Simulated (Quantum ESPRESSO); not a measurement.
**Magnetic state of AlFe3 from several starts**

A self-consistent run ends on one state, which hangs on the start. Several orders of AlFe3 are started in Quantum ESPRESSO and their energies compared.

Main program and level: Quantum ESPRESSO 7.5; PBE; plane waves with GBRV 1.5 PBE potentials, no spin-orbit coupling.

Most raw output is cut from this account.

### 1. Starting point

It takes space group Fm-3m (No. 225, cubic). The conventional cell has a = 5.774 Å, b = 5.774 Å, c = 5.774 Å, α = 90.00°, β = 90.00°, γ = 90.00°. Nearest to Al lie 8 Fe at 2.50 Å. Nearest to Fe lie 8 Fe at 2.50 Å. Nearest to Fe lie 4 Al at 2.50 Å and 4 Fe at 2.50 Å. Farther neighbours are not listed.

The cell comes from Materials Project 2023-11-01, a database of computed structures, and need not be the stable phase.

### 2. Run 1, typed as ferro +++

The signs are those of the starting moments on the seeded atoms, the atoms that are given a moment.

Contents of pw.in:

```
&CONTROL
  calculation = 'scf'
  prefix = 'pwscf'
  outdir = './tmp'
  pseudo_dir = './pseudo'
  disk_io = 'nowf'
/
&SYSTEM
  ibrav = 0
  nat = 4
  ntyp = 2
  ecutwfc = 40
  ecutrho = 280
  nbnd = 39
  occupations = 'smearing'
  smearing = 'fd'
  degauss = 0.00367493
  nspin = 2
  starting_magnetization(1) = 0
  starting_magnetization(2) = 0.175
/
&ELECTRONS
  conv_thr = 8d-09
  electron_maxstep = 150
  mixing_beta = 0.3
/
ATOMIC_SPECIES
Al     26.9815 al_pbe_v1.uspp.F.UPF
Fe     55.8450 fe_pbe_v1.5.uspp.F.UPF
CELL_PARAMETERS angstrom
   0.0000000000    2.8871421494    2.8871421494
   2.8871421494    0.0000000000    2.8871421494
   2.8871421494    2.8871421494    0.0000000000
ATOMIC_POSITIONS crystal
Al      0.0000000000    0.0000000000    0.0000000000
Fe      0.5000000000    0.5000000000    0.5000000000
Fe      0.2500000000    0.2500000000    0.2500000000
Fe      0.7500000000    0.7500000000    0.7500000000
K_POINTS automatic
8 8 8 0 0 0
```

On the command line:

```bash
> OMP_NUM_THREADS=1 mpirun -n 2 pw.x -nk 2 -in pw.in > pw.out
```

Run time: 20 s. Hardware: 2 MPI ranks of AMD EPYC 9R45, shared host; peak memory 0.23 GiB; 40 s of CPU time.

Spin moment in the atom's sphere by atom:

```
atom  spin moment in the atom's sphere (μB)
 Al1                                  -0.09
 Fe2                                   2.45
 Fe3                                   2.00
 Fe4                                   2.00
```

This step gave:

- smearing term TS: 0.03143 eV
- magnetization: 6.145 μB
- absolute magnetization: 6.855 μB
- final state: ferromagnetic

### 3. Run 2, typed as antiferro q=(0,0,1/2) +−+−−+

The cell is doubled to 8 atoms to hold this order. The wavevector q is in fractions of the reciprocal vectors of the crystal's primitive cell, as the cells of these inputs are built from it; moments change sign between cells as cos(2π q·R).

Contents of pw.in:

```
&CONTROL
  calculation = 'scf'
  prefix = 'pwscf'
  outdir = './tmp'
  pseudo_dir = './pseudo'
  disk_io = 'nowf'
/
&SYSTEM
  ibrav = 0
  nat = 8
  ntyp = 3
  ecutwfc = 40
  ecutrho = 280
  nbnd = 65
  occupations = 'smearing'
  smearing = 'fd'
  degauss = 0.00367493
  nspin = 2
  starting_magnetization(1) = 0
  starting_magnetization(2) = 0.175
  starting_magnetization(3) = -0.175
/
&ELECTRONS
  conv_thr = 1.6d-08
  electron_maxstep = 150
  mixing_beta = 0.3
/
ATOMIC_SPECIES
Al     26.9815 al_pbe_v1.uspp.F.UPF
Fe1    55.8450 fe_pbe_v1.5.uspp.F.UPF
Fe2    55.8450 fe_pbe_v1.5.uspp.F.UPF
CELL_PARAMETERS angstrom
   0.0000000000    2.8871421494    2.8871421494
   2.8871421494    0.0000000000    2.8871421494
   5.7742842988    5.7742842988    0.0000000000
ATOMIC_POSITIONS crystal
Al      0.0000000000    0.0000000000    0.0000000000
Al      0.0000000000    0.0000000000    0.5000000000
Fe1     0.5000000000    0.5000000000    0.2500000000
Fe2     0.5000000000    0.5000000000    0.7500000000
Fe1     0.2500000000    0.2500000000    0.1250000000
Fe2     0.2500000000    0.2500000000    0.6250000000
Fe2     0.7500000000    0.7500000000    0.3750000000
Fe1     0.7500000000    0.7500000000    0.8750000000
K_POINTS automatic
8 8 4 0 0 0
```

Run time: 13 min. Hardware: 2 MPI ranks; peak memory 0.59 GiB.

Residual by cycle:

cycle, log10 residual and a bar from the least value:
```
        1        2.4 ##############################
        9        0.3 ###################
       18       -2.6 ####
       26       -3.4 
       35       -2.2 ######
       43       -2.5 #####
       52       -1.9 ########
       60       -3.0 ##
       69       -2.5 #####
       77       -2.3 ######
       86       -2.3 ######
       94       -2.8 ###
```

The run was cut off at its time limit.

After 94 cycles the residual stands at 0.0017.

### 4. Start 3: antiferro q=(0,1/2,1/2) +−+−+−

The cell is doubled to 8 atoms to hold this order.

Contents of pw.in:

```
&CONTROL
  calculation = 'scf'
  prefix = 'pwscf'
  outdir = './tmp'
  pseudo_dir = './pseudo'
  disk_io = 'nowf'
/
&SYSTEM
  ibrav = 0
  nat = 8
  ntyp = 3
  ecutwfc = 40
  ecutrho = 280
  nbnd = 65
  occupations = 'smearing'
  smearing = 'fd'
  degauss = 0.00367493
  nspin = 2
  starting_magnetization(1) = 0
  starting_magnetization(2) = 0.175
  starting_magnetization(3) = -0.175
/
&ELECTRONS
  conv_thr = 1.6d-08
  electron_maxstep = 150
  mixing_beta = 0.3
/
ATOMIC_SPECIES
Al     26.9815 al_pbe_v1.uspp.F.UPF
Fe1    55.8450 fe_pbe_v1.5.uspp.F.UPF
Fe2    55.8450 fe_pbe_v1.5.uspp.F.UPF
CELL_PARAMETERS angstrom
   0.0000000000    2.8871421494    2.8871421494
   5.7742842988    0.0000000000    5.7742842988
   5.7742842988    2.8871421494    2.8871421494
ATOMIC_POSITIONS crystal
Al      0.0000000000    0.0000000000    0.0000000000
Al      0.0000000000    0.5000000000    0.0000000000
Fe1     0.5000000000    0.0000000000    0.5000000000
Fe2     0.5000000000    0.5000000000    0.5000000000
Fe1     0.2500000000    0.0000000000    0.2500000000
Fe2     0.2500000000    0.5000000000    0.2500000000
Fe1     0.7500000000    0.0000000000    0.7500000000
Fe2     0.7500000000    0.5000000000    0.7500000000
K_POINTS automatic
8 4 8 0 0 0
```

Wall time 6.7 min (2 MPI ranks); peak memory 0.75 GiB.

Spin moment in the atom's sphere by atom:

```
atom  spin moment in the atom's sphere (μB)
 Al1                                   0.01
 Al2                                  -0.01
 Fe3                                   2.46
 Fe4                                  -2.46
 Fe5                                   1.34
 Fe6                                  -1.34
 Fe7                                   1.34
 Fe8                                  -1.34
```

Numbers from this step:

- smearing term TS: 0.07811 eV
- magnetization: 0 μB
- absolute magnetization: 10.79 μB
- final state: antiferromagnetic

### 5. Start 4: antiferro q=(0,0,1/2) +−−+−+

This order needs a doubled cell of 8 atoms.

Contents of pw.in:

```
&CONTROL
  calculation = 'scf'
  prefix = 'pwscf'
  outdir = './tmp'
  pseudo_dir = './pseudo'
  disk_io = 'nowf'
/
&SYSTEM
  ibrav = 0
  nat = 8
  ntyp = 3
  ecutwfc = 40
  ecutrho = 280
  nbnd = 65
  occupations = 'smearing'
  smearing = 'fd'
  degauss = 0.00367493
  nspin = 2
  starting_magnetization(1) = 0
  starting_magnetization(2) = 0.175
  starting_magnetization(3) = -0.175
/
&ELECTRONS
  conv_thr = 1.6d-08
  electron_maxstep = 150
  mixing_beta = 0.3
/
ATOMIC_SPECIES
Al     26.9815 al_pbe_v1.uspp.F.UPF
Fe1    55.8450 fe_pbe_v1.5.uspp.F.UPF
Fe2    55.8450 fe_pbe_v1.5.uspp.F.UPF
CELL_PARAMETERS angstrom
   0.0000000000    2.8871421494    2.8871421494
   2.8871421494    0.0000000000    2.8871421494
   5.7742842988    5.7742842988    0.0000000000
ATOMIC_POSITIONS crystal
Al      0.0000000000    0.0000000000    0.0000000000
Al      0.0000000000    0.0000000000    0.5000000000
Fe1     0.5000000000    0.5000000000    0.2500000000
Fe2     0.5000000000    0.5000000000    0.7500000000
Fe2     0.2500000000    0.2500000000    0.1250000000
Fe1     0.2500000000    0.2500000000    0.6250000000
Fe2     0.7500000000    0.7500000000    0.3750000000
Fe1     0.7500000000    0.7500000000    0.8750000000
K_POINTS automatic
8 8 4 0 0 0
```

Run time: 21 min. Hardware: 2 MPI ranks; peak memory 0.59 GiB.

Residual by cycle:

cycle, log10 residual and a bar from the least value:
```
        1        2.4 ##############################
       15       -0.7 
       28       -0.6 ##
       42        0.2 #########
       55        1.1 #################
       69        0.2 #########
       82        0.3 ##########
       96        0.2 #########
      109        0.0 #######
      123        1.3 ###################
      136        0.4 ###########
      150        0.0 #######
```

After 150 cycles the residual stands at 0.93, against 1.4 at cycle 76 and a least value of 0.055. The cap of 150 cycles in the input ended the loop.

### 6. Run 5 (no spin polarisation)

Contents of pw.in:

```
&CONTROL
  calculation = 'scf'
  prefix = 'pwscf'
  outdir = './tmp'
  pseudo_dir = './pseudo'
  disk_io = 'nowf'
/
&SYSTEM
  ibrav = 0
  nat = 4
  ntyp = 2
  ecutwfc = 40
  ecutrho = 280
  nbnd = 35
  occupations = 'smearing'
  smearing = 'fd'
  degauss = 0.00367493
/
&ELECTRONS
  conv_thr = 8d-09
  electron_maxstep = 150
  mixing_beta = 0.3
/
ATOMIC_SPECIES
Al     26.9815 al_pbe_v1.uspp.F.UPF
Fe     55.8450 fe_pbe_v1.5.uspp.F.UPF
CELL_PARAMETERS angstrom
   0.0000000000    2.8871421494    2.8871421494
   2.8871421494    0.0000000000    2.8871421494
   2.8871421494    2.8871421494    0.0000000000
ATOMIC_POSITIONS crystal
Al      0.0000000000    0.0000000000    0.0000000000
Fe      0.5000000000    0.5000000000    0.5000000000
Fe      0.2500000000    0.2500000000    0.2500000000
Fe      0.7500000000    0.7500000000    0.7500000000
K_POINTS automatic
8 8 8 0 0 0
```

Wall time 10 s (2 MPI ranks); peak memory 0.24 GiB; 20 s of CPU time.

Read from the output:

| Property | Result |
| --- | --- |
| smearing term TS | 0.08527 eV |
| final state | non-magnetic (no spin polarisation) |

### 7. Ranking

An order is kept where moments of 0.15 μB or more survive with the typed signs; meshes match where a doubled cell samples the same k points as the first cell.

Orders:

```
                         start        final state  typed order kept  energy over the lowest (meV a seeded atom)  largest site moment (μB)  net moment (μB a cell of the first run)  mesh matched  CPU time (s)
                     ferro +++      ferromagnetic               yes                                           0                     2.453                                    6.145           yes         40.03
antiferro q=(0,1/2,1/2) +-+-+-  antiferromagnetic               yes                                       152.3                     2.461                                 0.001051           yes         798.1
          no spin polarisation       non-magnetic                 -                                       401.7                         0                                        0           yes          19.8
```

### 8. The lowest state again, with its states saved

Contents of pw.in:

```
&CONTROL
  calculation = 'scf'
  prefix = 'pwscf'
  outdir = './tmp'
  pseudo_dir = './pseudo'
  disk_io = 'low'
/
&SYSTEM
  ibrav = 0
  celldm(1) = 8
  nat = 4
  ntyp = 2
  ecutwfc = 40
  ecutrho = 280
  nbnd = 43
  occupations = 'smearing'
  smearing = 'fd'
  degauss = 0.00367493
  nspin = 2
  starting_magnetization(1) = 0
  starting_magnetization(2) = 0.175
/
&ELECTRONS
  conv_thr = 8d-09
  electron_maxstep = 150
  mixing_beta = 0.3
/
ATOMIC_SPECIES
Al     26.9815 al_pbe_v1.uspp.F.UPF
Fe     55.8450 fe_pbe_v1.5.uspp.F.UPF
CELL_PARAMETERS alat
   0.0000000000000    0.6819884931537    0.6819884931537
   0.6819884931537    0.0000000000000    0.6819884931537
   0.6819884931537    0.6819884931537    0.0000000000000
ATOMIC_POSITIONS crystal
Al      0.0000000000    0.0000000000    0.0000000000
Fe      0.5000000000    0.5000000000    0.5000000000
Fe      0.2500000000    0.2500000000    0.2500000000
Fe      0.7500000000    0.7500000000    0.7500000000
K_POINTS automatic
8 8 8 0 0 0
```

The job ended after 24 s (2 MPI ranks; peak memory 0.27 GiB).

Numbers from this step:

- smearing term TS: 0.03143 eV
- magnetization: 6.145 μB
- absolute magnetization: 6.855 μB
- final state: ferromagnetic
- largest moment: 2.453 μB

### 9. Löwdin moments

projwfc.x projects the saved states on orthogonalised atomic orbitals of the pseudopotential files.

Elapsed: 1.6 s, on 2 MPI ranks; peak memory 0.09 GiB.

```
atom  moment in the sphere (μB)  Löwdin moment (μB)  Löwdin charge (e)
 Al1                     -0.092              -0.208              2.359
 Fe2                      2.453               2.433             16.026
 Fe3                      2.003               1.981             16.163
 Fe4                      2.003               1.981             16.163
```

### 10. Summary of results

| Quantity | Value |
| --- | --- |
| lowest state found | ferromagnetic (from ferro +++) |
| largest site moment | 2.45 μB |
| next state with moments | antiferromagnetic, 152 meV a seeded atom higher |
| state without moments | 402 meV a seeded atom higher |

**Reading.** The largest moment reads 2.45 μB in the sphere and 2.43 μB by Löwdin projection; a site moment hangs on how space is shared out. Only these 3 starts were compared; other wavevectors, canted and longer-period orders were not. 2 further starts did not converge.

[Logs and program files are shortened in this print: banners, set-up blocks, solver, clock and traceback lines can be left out without a mark of their own.]

[Logs are printed without paths, hosts, clocks, repeated set-up lines and the standing remarks that a program may print on its own settings, such as how far it seeks lower states.]

[Hosts, paths, dates, database ids (printed as entryN), source tags and the programs' standing remarks are cut or masked in the printed files.]

[Where a cell is said to come from a database of computed structures, the database is the Materials Project.]
